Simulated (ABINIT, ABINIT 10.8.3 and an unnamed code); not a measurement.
**K2Te (Fm-3m): Bethe-Salpeter spectra with ABINIT**

Aim: the absorption spectrum of K2Te (Fm-3m) with electron-hole interaction, and what each part of the kernel does.

Method: LDA and many-body steps on it, plane waves, in ABINIT 10.8.3 and the unnamed code.

The database entry behind the starting cell differs from later determinations by our own check (0.1 to 0.3 % short, probably kX units), so it need not match the best structure at ambient conditions.

### 1. The structure

Symmetry: Fm-3m, No. 225, cubic system. Conventional cell: a = 8.152 Å, b = 8.152 Å, c = 8.152 Å, α = 90.00°, β = 90.00°, γ = 90.00°. Nearest to K lie 4 Te at 3.53 Å. Te has 8 K at 3.53 Å nearest. Farther neighbours and most contacts between anions are not listed.

The cell and positions come from the Crystallography Open Database and are kept as given unless a step says otherwise. Spin-orbit coupling is left out unless a step names it.

### 2. Empty states on the mesh, 2×2×2 mesh, 91 bands

This step: ABINIT 10.8.3; DFT, LDA, plane waves, norm-conserving pseudopotentials.

The sums over transitions need many empty states on a uniform mesh; this step solves for them.

File run.abi:

```
acell 3*1.0 Angstrom
rprim 
  0.000000000000 4.076000000000 4.076000000000
  4.076000000000 0.000000000000 4.076000000000
  4.076000000000 4.076000000000 0.000000000000
ntypat 2
znucl 19 52
natom 3
typat 1 1 2
xred 
  0.250000000000 0.250000000000 0.250000000000
  0.750000000000 0.750000000000 0.750000000000
  0.000000000000 0.000000000000 0.000000000000
pp_dirpath "pseudos"
pseudos "K.upf, Te.upf"
ecut 34
ngkpt 2 2 2
nshiftk 1
shiftk 0 0 0
kptopt 1
chksymbreak 0
iscf -2
irdden 1
istwfk *1
nband 91
nbdbuf 8
tolwfr 1e-09
nstep 60
prtvol 0
indata_prefix "in"
outdata_prefix "out"
tmpdata_prefix "tmp"
```

Launch:

```console
> OMP_NUM_THREADS=1 mpirun -n 4 abinit run.abi > log
```

Numbers of over 12 decimals in the logs are rounded to 6 here.

Output:

```text
.Version 10.8.3 of ABINIT. v10.8.2 released Aug 2026.

 Symmetries : space group Fm -3 m (#225); Bravais cF (face-center cubic)
[... echo of the input left out ...]
== DATASET  1 ==================================================================
-   mpi_nproc: 4, omp_nthreads: 1 (-1 if OMP is not activated)
-    --> not optimal distribution: autoparal keyword recommended in input file <--

--- !DatasetInfo
iteration_state: {dtset: 1, }
dimensions: {natom: 3, nkpt: 3, mband: 91, nsppol: 1, nspinor: 1, nspden: 1, mpw: 8694, }
cutoff_energies: {ecut:  34.0, pawecutdg:  -1.0, }
[...]
1.04468    1.04468    1.04468    1.11165    1.11165    1.11165    1.12639    1.12639
   1.15578    1.20626    1.25310    1.25310    1.25310    1.29392    1.29392    1.29392
   1.31120    1.31120    1.40029
 prteigrs : prtvol=0 or 1, do not print more k-points.

== END DATASET(S) ==============================================================
================================================================================

 -outvars: echo values of variables after computation  --------
            nband          91
             nkpt           3
          spgroup         225
 [... the other variables as echoed above ...]

 Calculation completed.
```

The job ended after 45 s (4 MPI ranks of Arm Neoverse N1, shared host; peak memory 0.37 GiB).

Numbers from this step:

```yaml
gap: 1.961 eV
k_of_the_valence_top: 0.5, 0, 0
k_of_the_conduction_bottom: 0, 0, 0
least_direct_gap: 2.020 eV
k_points_computed: 3
lowest_point_of_the_top_converged_band_above_the_valence_top: 31.90 eV
```

On this mesh the gap is 1.961 eV.

The density comes from a self-consistent run that is not shown.

### 3. Screening, 2×2×2 mesh, 83 bands, screening to 98 eV

The RPA dielectric matrix is built and inverted for each q.

This step: RPA screening on LDA, plane waves, norm-conserving pseudopotentials.

run.abi, as its differences from that of step 2:

```diff
@@ -21,10 +21,11 @@
 chksymbreak 0
-iscf -2
-irdden 1
 istwfk *1
-nband 91
-nbdbuf 8
-tolwfr 1e-09
-nstep 60
-prtvol 0
+occopt 1
+irdwfk 1
+optdriver 3
+nband 83
+ecuteps 3.6
+inclvkb 2
+awtr 1
+symchi 1
 indata_prefix "in"
```

Output:

```text
.Version 10.8.3 of ABINIT. v10.8.2 released Aug 2026.

 Symmetries : space group Fm -3 m (#225); Bravais cF (face-center cubic)
[... echo of the input left out ...]
== DATASET  1 ==================================================================
-   mpi_nproc: 4, omp_nthreads: 1 (-1 if OMP is not activated)

--- !DatasetInfo
iteration_state: {dtset: 1, }
dimensions: {natom: 3, nkpt: 3, mband: 83, nsppol: 1, nspinor: 1, nspden: 1, mpw: 8694, }
cutoff_energies: {ecut:  34.0, pawecutdg:  -1.0, }
[...]
--------------------------------------------------------------------------------
[... chi0 elements left out ...]
 For q-point:  0.000010 0.000020 0.000030
  dielectric constant =   5.1627
  dielectric constant without local fields =   6.3793

  Average fulfillment of the sum rule on Im[epsilon] for q-point    1 :     48.86  [%]
[... wings left out ...]
  q-point number  2        q = ( 0.500000, 0.000000, 0.000000) [r.l.u.]
--------------------------------------------------------------------------------
[... chi0 elements left out ...]
  Average fulfillment of the sum rule on Im[epsilon] for q-point    2 :     55.28  [%]

 [... 1 further q-points ...]
```

It took 17 s on 4 MPI ranks; peak memory 0.98 GiB; 69 s of CPU time.

This step gave:

* ε∞ with local fields, on this mesh, along the program's q direction: 5.163
* the same without local fields: 6.379
* plasma frequency: 18.61 eV
* plane waves in the screening matrix: 307

Local fields lower ε∞ by 19 %. On a Γ-centred mesh this coarse the value itself is usually too large, while a short band sum pulls it down.

### 4. Self-energy, 2×2×2 mesh, 83 bands, screening to 98 eV

The self-energy is evaluated for the states that the input lists, and the levels follow from it, in one-shot runs by the linearised quasiparticle equation.

This step: G0W0 on LDA, plane waves, norm-conserving pseudopotentials.

run.abi, as its differences from that of step 3:

```diff
@@ -24,8 +24,17 @@
 irdwfk 1
-optdriver 3
+optdriver 4
 nband 83
+gwcalctyp 0
+ecutsigx 34
+symsigma 1
+nkptgw 2
+kptgw 
+  0.5000000000 0.0000000000 0.0000000000
+  0.0000000000 0.0000000000 0.0000000000
+bdgw 
+  16 19
+  15 20
 ecuteps 3.6
-inclvkb 2
-awtr 1
-symchi 1
+irdscr 1
+ppmodel 1
 indata_prefix "in"
```

Output:

```text
.Version 10.8.3 of ABINIT. v10.8.2 released Aug 2026.

 Symmetries : space group Fm -3 m (#225); Bravais cF (face-center cubic)
[... echo of the input left out ...]
== DATASET  1 ==================================================================
-   mpi_nproc: 4, omp_nthreads: 1 (-1 if OMP is not activated)

--- !DatasetInfo
iteration_state: {dtset: 1, }
dimensions: {natom: 3, nkpt: 3, mband: 83, nsppol: 1, nspinor: 1, nspden: 1, mpw: 8694, }
cutoff_energies: {ecut:  34.0, pawecutdg:  -1.0, }
[...]
Band     E0 <VxcDFT>   SigX SigC(E0)      Z dSigC/dE  Sig(E)    E-E0       E
[...]
19   5.695  -8.387  -3.512  -2.943   0.816  -0.226  -6.811   1.576   7.272
       20   5.695  -8.387  -3.512  -2.943   0.816  -0.226  -6.811   1.576   7.272

== END DATASET(S) ==============================================================
================================================================================

 -outvars: echo values of variables after computation  --------
           etotal      0.0000000000E+00
            nband          83
             nkpt           3
          spgroup         225
 [... the other variables as echoed above ...]

 Calculation completed.
```

It took 12 s on 4 MPI ranks; peak memory 0.95 GiB; 49 s of CPU time.

Numbers from this step:

| Item | Value |
| --- | --- |
| G0W0 gap on the points computed | 3.490 eV |
| starting gap on the mesh | 1.961 eV |
| k of the valence top | 0.5, 0, 0 |
| k of the conduction bottom | 0, 0, 0 |
| least direct G0W0 gap on the computed points | 3.531 eV |

The gap on the mesh goes from 1.96 eV to 3.49 eV, a correction of +1.53 eV.

The gap opens by 1.529 eV; the next steps shift the empty bands rigidly by 1.529 eV.

### 5. Excitons

Optical absorption needs the electron-hole interaction, solved here in a basis of vertical transitions on the mesh.

This step: Bethe-Salpeter equation on LDA with a scissors shift, plane waves, norm-conserving pseudopotentials.

run.abi, as its differences from that of step 4:

```diff
@@ -24,17 +24,17 @@
 irdwfk 1
-optdriver 4
-nband 83
-gwcalctyp 0
-ecutsigx 34
-symsigma 1
-nkptgw 2
-kptgw 
-  0.5000000000 0.0000000000 0.0000000000
-  0.0000000000 0.0000000000 0.0000000000
-bdgw 
-  16 19
-  15 20
+optdriver 99
+bs_calctype 1
+mbpt_sciss 1.529 eV
+bs_loband 15
+nband 26
+bs_exchange_term 1
+bs_coulomb_term 11
+bs_coupling 0
+bs_algorithm 1
+bs_freq_mesh 0 10 0.1 eV
+zcut 0.15 eV
 ecuteps 3.6
+ecutwfn 17
+inclvkb 2
 irdscr 1
-ppmodel 1
 indata_prefix "in"
```

Output:

```text
.Version 10.8.3 of ABINIT. v10.8.2 released Aug 2026.

 Symmetries : space group Fm -3 m (#225); Bravais cF (face-center cubic)
[... echo of the input left out ...]
== DATASET  1 ==================================================================
-   mpi_nproc: 4, omp_nthreads: 1 (-1 if OMP is not activated)

--- !DatasetInfo
iteration_state: {dtset: 1, }
dimensions: {natom: 3, nkpt: 3, mband: 26, nsppol: 1, nspinor: 1, nspden: 1, mpw: 3119, }
cutoff_energies: {ecut:  17.0, pawecutdg:  -1.0, }
electrons: {nelect:   3.40000000E+01, charge:   0.00000000E+00, occopt:   1.00000000E+00, tsmear:   1.00000000E-02, }

 Exciton: Calculation of dielectric properties by solving the Bethe-Salpeter equation
 in frequency domain and reciprocal space on a transitions basis set.
 Based on a program developed by L. Reining, V. Olevano, F. Sottile,
 S. Albrecht, and G. Onida. Incorporated in ABINIT by M. Giantomassi.

.Using double precision arithmetic ; gwpc =  8

[... cell and pseudopotentials left out ...]
--------------------------------------------------------------------------------

 ==== K-mesh for the wavefunctions ====
 Number of points in the irreducible wedge :     3
[... list of points left out ...]
 Together with 48 symmetry operations and time-reversal symmetry
 yields     8 points in the full Brillouin Zone.

 ==== Q-mesh for the screening function ====
 Number of points in the irreducible wedge :     3
[... list of points left out ...]
 Together with 48 symmetry operations and time-reversal symmetry
 yields     8 points in the full Brillouin Zone.

 vcoul_init : cutoff-mode = AUXILIARY_FUNCTION
 q-points for optical limit:   1
     1)      0.000010    0.000020    0.000030
 setmesh: FFT mesh size selected  =    30x   30x   30
          total number of points  =        27000

 ==== Fundamental parameters for the solution of the Bethe-Salpeter equation: ====
 Algorithm: Direct diagonalization.
 Dimension of the v, W matrices,  npweps  = 307
 Cutoff for the wavefunctions,    npwwfn  = 3119
 Number of k-points in the IBZ,   nkibz   = 3
 Highest empty band included,     nband   = 26
 === Spin UP ===
 Number of resonant transitions          216
 Lowest occupied state                   15
 Highest occupied state                  17
 Lowest unoccupied state                 18
 Highest unoccupied state                26
 Minimum frequency [eV]           Emin    =   0.00
 Maximum frequency [eV]           Emax    =  10.00
 Frequency step [eV]              dE      =   0.10
 Lorentzian broadening [eV]       eta     =   0.15
 RPA L0 with KS energies and KS wavefunctions
 Scissors operator energy [eV] =          1.53
 Local fields effects (v term) included
 Excitonic effects (W term) included
 Full W_GG' included
 W is read from an external SCR file
 Resonant-only calculation (Hermitian case)

 Calculating epsilon_Macro(q-->0,w), along the following directions:
 q = (  1.415541  0.000000  0.000000) [r.l.u.]
 q = (  0.000000  1.415541  0.000000) [r.l.u.]
 q = (  0.000000  0.000000  1.415541) [r.l.u.]
 q = (  0.000000  1.225895  1.225895) [r.l.u.]
 q = (  1.225895  0.000000  1.225895) [r.l.u.]
 q = (  1.225895  1.225895  0.000000) [r.l.u.]
 Number of electrons calculated from density =   33.8849; Expected =   34.0000
 average of density, n =  0.037075
 r_s =    1.8604
 omega_plasma =   18.5735 [eV]

. Writing resonant excitonic Hamiltonian on file out_BSR; file size=   0.00 [Gb].
 Direct diagonalization of the resonant excitonic Hamiltonian, Matrix size= 216
. Using LAPACK sequential version.
 Excitonic eigenvalues in eV up to n=   32
   2.87849   2.88203   2.88204   3.81861   3.89249   3.89250   3.94530   3.94531
   3.97942   4.57863   4.57890   4.58907   4.61715   4.65530   4.65540   4.68995
   4.71370   4.78083   4.81692   4.81699   5.07744   5.07794   5.08256   5.12003
   5.12035   5.12041   5.24807   5.25917   5.31573   5.31592   5.32200   5.39389

 First excitonic eigenvalue=    2.88 [eV]
 Last  excitonic eigenvalue=    9.16 [eV]

 GW  direct gap       3.55  0.00 [eV]
 EXC direct gap       2.88  0.00 [eV]
 EXC binding energy   0.67  0.00 [eV]

 Excitonic eigenvalues up to the GW energy gap [eV]
  1 (  2.88  0.00)
  2 (  2.88  0.00)
  3 (  2.88  0.00)

 Macroscopic dielectric function:
 omega [eV] <KS_RPA_nlf>  <GW_RPA_nlf>  <BSE>
   0.0000   5.9049   0.0000   4.2911   0.0000   4.9341   0.0000
   0.1000   5.9114   0.0197   4.2927   0.0046   4.9371   0.0090
   0.2000   5.9308   0.0399   4.2973   0.0093   4.9461   0.0182
   0.3000   5.9638   0.0610   4.3050   0.0140   4.9611   0.0275
   0.4000   6.0110   0.0837   4.3158   0.0188   4.9825   0.0372
   0.5000   6.0736   0.1087   4.3299   0.0238   5.0104   0.0474
   0.6000   6.1534   0.1367   4.3474   0.0289   5.0452   0.0583
   0.7000   6.2525   0.1690   4.3683   0.0343   5.0874   0.0699
   0.8000   6.3740   0.2071   4.3928   0.0399   5.1376   0.0825
   0.9000   6.5221   0.2532   4.4212   0.0459   5.1965   0.0964

 Writing KS-RPA macroscopic dielectric function without local fields to file: out_RPA_NLF_MDF
 Writing GW-RPA macroscopic dielectric function without local fields to file: out_GW_NLF_MDF
 Writing EXC Macroscopic dielectric function to file: out_EXC_MDF

== END DATASET(S) ==============================================================
================================================================================

 -outvars: echo values of variables after computation  --------
           etotal      0.0000000000E+00
            nband          26
             nkpt           3
          spgroup         225
 [... the other variables as echoed above ...]

 Calculation completed.
```

Run time: 11 s. Hardware: 4 MPI ranks; peak memory 0.43 GiB; 45 s of CPU time.

Numbers from this step:

```yaml
direct_gap_of_the_transition_levels: 3.549 eV
transitions_in_the_window: 216
first_strong_exciton_over_a_fiftieth_of_the_strongest_listed: 2.878 eV
lowest_state: 2.878 eV
binding_of_the_lowest_state_below_the_direct_gap: 0.6700 eV
coulomb_term_of_one_mesh_cell: 0.7712 eV
```

The binding is 0.87 times the screened Coulomb term of one mesh cell (0.77 eV), so it is not shown settled.

The lowest state lies at 2.878 eV, 0.670 eV under the direct gap.

Lines within 3 meV are set at the lowest of them, and the highest group, which the list may cut short, is left out. Exciton lines, with heights relative to the strongest:

| position (eV) | lines merged | oscillator strength, relative |
| --- | --- | --- |
| 2.878 | 1 | 52 |
| 2.882 | 2 | 100 |
| 3.819 | 1 | 0.0 |
| 3.893 | 2 | 3.8 |
| 3.945 | 2 | 9.4 |
| 3.979 | 1 | 6.3 |
| 4.579 | 2 | 15 |
| 4.589 | 1 | 0.0 |
| 4.617 | 1 | 20 |
| 4.655 | 2 | 0.3 |

The ε₂ has structure finer than the step of the table below, so its rows give means over 0.5 eV, whole bins alone (the curve runs from 0 to 10 eV). Peaks (eV: height): BSE 2.90: 18.2, 4.80: 8.95, 5.60: 5.63, 7.50: 5.35; no electron-hole interaction 3.50: 12.4, 5.30: 15.0, 6.40: 7.04, 8.10: 6.13; Kohn-Sham, no shift 2.00: 13.4, 3.80: 15.2, 4.90: 6.83, 6.60: 5.90.

Mean over the three Cartesian directions of q; broadening 0.15 eV; transition window only. Limits: finite bands, cutoff and mesh; exchange with frozen shells missing; no spin-orbit coupling; coarse k mesh; exciton not shown settled in the k mesh. The ε₂ by photon energy; means over each step:

| photon energy (eV) | BSE | no electron-hole interaction | Kohn-Sham, no shift |
| --- | --- | --- | --- |
| 0.5 | 0.0482 | 0.0240 | 0.113 |
| 1.0 | 0.114 | 0.0529 | 0.332 |
| 1.5 | 0.241 | 0.0948 | 1.43 |
| 2.0 | 0.615 | 0.171 | 8.31 |
| 2.5 | 3.77 | 0.358 | 2.20 |
| 3.0 | 10.3 | 1.30 | 2.92 |
| 3.5 | 1.81 | 8.23 | 5.50 |
| 4.0 | 2.42 | 2.42 | 9.89 |
| 4.5 | 5.05 | 2.90 | 4.26 |
| 5.0 | 6.93 | 4.93 | 4.18 |
| 5.5 | 4.41 | 10.2 | 1.30 |
| 6.0 | 1.99 | 4.39 | 1.17 |
| 6.5 | 0.781 | 4.38 | 4.44 |
| 7.0 | 1.25 | 1.33 | 3.12 |
| 7.5 | 4.47 | 1.13 | 1.24 |
| 8.0 | 2.40 | 4.34 | 1.46 |
| 8.5 | 2.29 | 3.22 | 0.424 |
| 9.0 | 2.81 | 1.31 | 0.134 |
| 9.5 | 0.725 | 1.46 | 0.0788 |

### 6. Triplet (no exchange term)

run.abi, as its differences from that of step 5:

```diff
@@ -28,4 +28,4 @@
 bs_loband 15
-nband 26
-bs_exchange_term 1
+nband 21
+bs_exchange_term 0
 bs_coulomb_term 11
@@ -33,3 +33,3 @@
 bs_algorithm 1
-bs_freq_mesh 0 10 0.1 eV
+bs_freq_mesh 0 8 0.05 eV
 zcut 0.15 eV
```

Output:

```text
.Version 10.8.3 of ABINIT. v10.8.2 released Aug 2026.

 Symmetries : space group Fm -3 m (#225); Bravais cF (face-center cubic)
[... echo of the input left out ...]
== DATASET  1 ==================================================================
-   mpi_nproc: 4, omp_nthreads: 1 (-1 if OMP is not activated)

--- !DatasetInfo
iteration_state: {dtset: 1, }
dimensions: {natom: 3, nkpt: 3, mband: 21, nsppol: 1, nspinor: 1, nspden: 1, mpw: 3119, }
cutoff_energies: {ecut:  17.0, pawecutdg:  -1.0, }
electrons: {nelect:   3.40000000E+01, charge:   0.00000000E+00, occopt:   1.00000000E+00, tsmear:   1.00000000E-02, }

 Exciton: Calculation of dielectric properties by solving the Bethe-Salpeter equation
 in frequency domain and reciprocal space on a transitions basis set.
 Based on a program developed by L. Reining, V. Olevano, F. Sottile,
 S. Albrecht, and G. Onida. Incorporated in ABINIT by M. Giantomassi.

.Using double precision arithmetic ; gwpc =  8

[... cell and pseudopotentials left out ...]
--------------------------------------------------------------------------------

 ==== K-mesh for the wavefunctions ====
 Number of points in the irreducible wedge :     3
[... list of points left out ...]
 Together with 48 symmetry operations and time-reversal symmetry
 yields     8 points in the full Brillouin Zone.

 ==== Q-mesh for the screening function ====
 Number of points in the irreducible wedge :     3
[... list of points left out ...]
 Together with 48 symmetry operations and time-reversal symmetry
 yields     8 points in the full Brillouin Zone.

 vcoul_init : cutoff-mode = AUXILIARY_FUNCTION
 q-points for optical limit:   1
     1)      0.000010    0.000020    0.000030
 setmesh: FFT mesh size selected  =    30x   30x   30
[...]
q = (  1.225895  1.225895  0.000000) [r.l.u.]
 Number of electrons calculated from density =   33.8849; Expected =   34.0000
 average of density, n =  0.037075
 r_s =    1.8604
 omega_plasma =   18.5735 [eV]

. Writing resonant excitonic Hamiltonian on file out_BSR; file size=   0.00 [Gb].
 Direct diagonalization of the resonant excitonic Hamiltonian, Matrix size= 96
. Using LAPACK sequential version.
 Excitonic eigenvalues in eV up to n=   32
   2.80164   2.80778   2.80795   3.79062   3.80459   3.80512   3.87275   3.91045
   3.91047   4.49898   4.50610   4.51480   4.56286   4.58005   4.58163   4.62647
   4.63126   4.69601   4.71618   4.73516   4.96739   4.99875   5.00051   5.06023
   5.06213   5.11222   5.22336   5.23419   5.31337   5.32380   5.34242   5.35366

 First excitonic eigenvalue=    2.80 [eV]
 Last  excitonic eigenvalue=    7.92 [eV]

 GW  direct gap       3.55  0.00 [eV]
 EXC direct gap       2.80  0.00 [eV]
 EXC binding energy   0.75  0.00 [eV]

 Excitonic eigenvalues up to the GW energy gap [eV]
  1 (  2.80  0.00)
  2 (  2.81  0.00)
  3 (  2.81  0.00)

 Macroscopic dielectric function:
 omega [eV] <KS_RPA_nlf>  <GW_RPA_nlf>  <BSE>
   0.0000   5.3966   0.0000   3.8747   0.0000   4.8839   0.0000
   0.0500   5.3982   0.0097   3.8751   0.0022   4.8848   0.0055
   0.1000   5.4030   0.0194   3.8762   0.0044   4.8876   0.0110
[...]
0.4000   5.5010   0.0824   3.8985   0.0181   4.9431   0.0456
   0.4500   5.5298   0.0944   3.9049   0.0205   4.9591   0.0518

 Writing KS-RPA macroscopic dielectric function without local fields to file: out_RPA_NLF_MDF
 Writing GW-RPA macroscopic dielectric function without local fields to file: out_GW_NLF_MDF
 Writing EXC Macroscopic dielectric function to file: out_EXC_MDF

== END DATASET(S) ==============================================================
================================================================================

 -outvars: echo values of variables after computation  --------
           etotal      0.0000000000E+00
            nband          21
             nkpt           3
          spgroup         225
 [... the other variables as echoed above ...]

 Calculation completed.
```

Elapsed: 5.8 s, on 4 MPI ranks; peak memory 0.22 GiB.

The lowest triplet lies at 2.802 eV; without spin-orbit coupling triplets are dark, so no spectrum is read.

(Part 1 of 3 ends here.)

[Paths, hosts, dates, memory and timing lines, banners, echoed tables and standing remarks are left out of the program output.]

[Logs are printed without paths, hosts, clocks, repeated set-up lines and the standing remarks that a program may print on its own settings, such as how far it seeks lower states.]

[Runs of the session that timed out or met a known fault of the program may be left out.]

[Hosts, paths, dates, database ids (printed as entryN), source tags and the programs' standing remarks are cut or masked in the printed files.]

[G0W0 gaps are taken among the corrected bands and points alone; a level outside them can change the order at an edge.]

[Where the unnamed code stands beside ABINIT at settings called matched, ABINIT's density can come from a denser mesh and the files from another edition; pairs whose starting gaps differed by over 0.03 eV were left out, so agreement reads better than it is.]
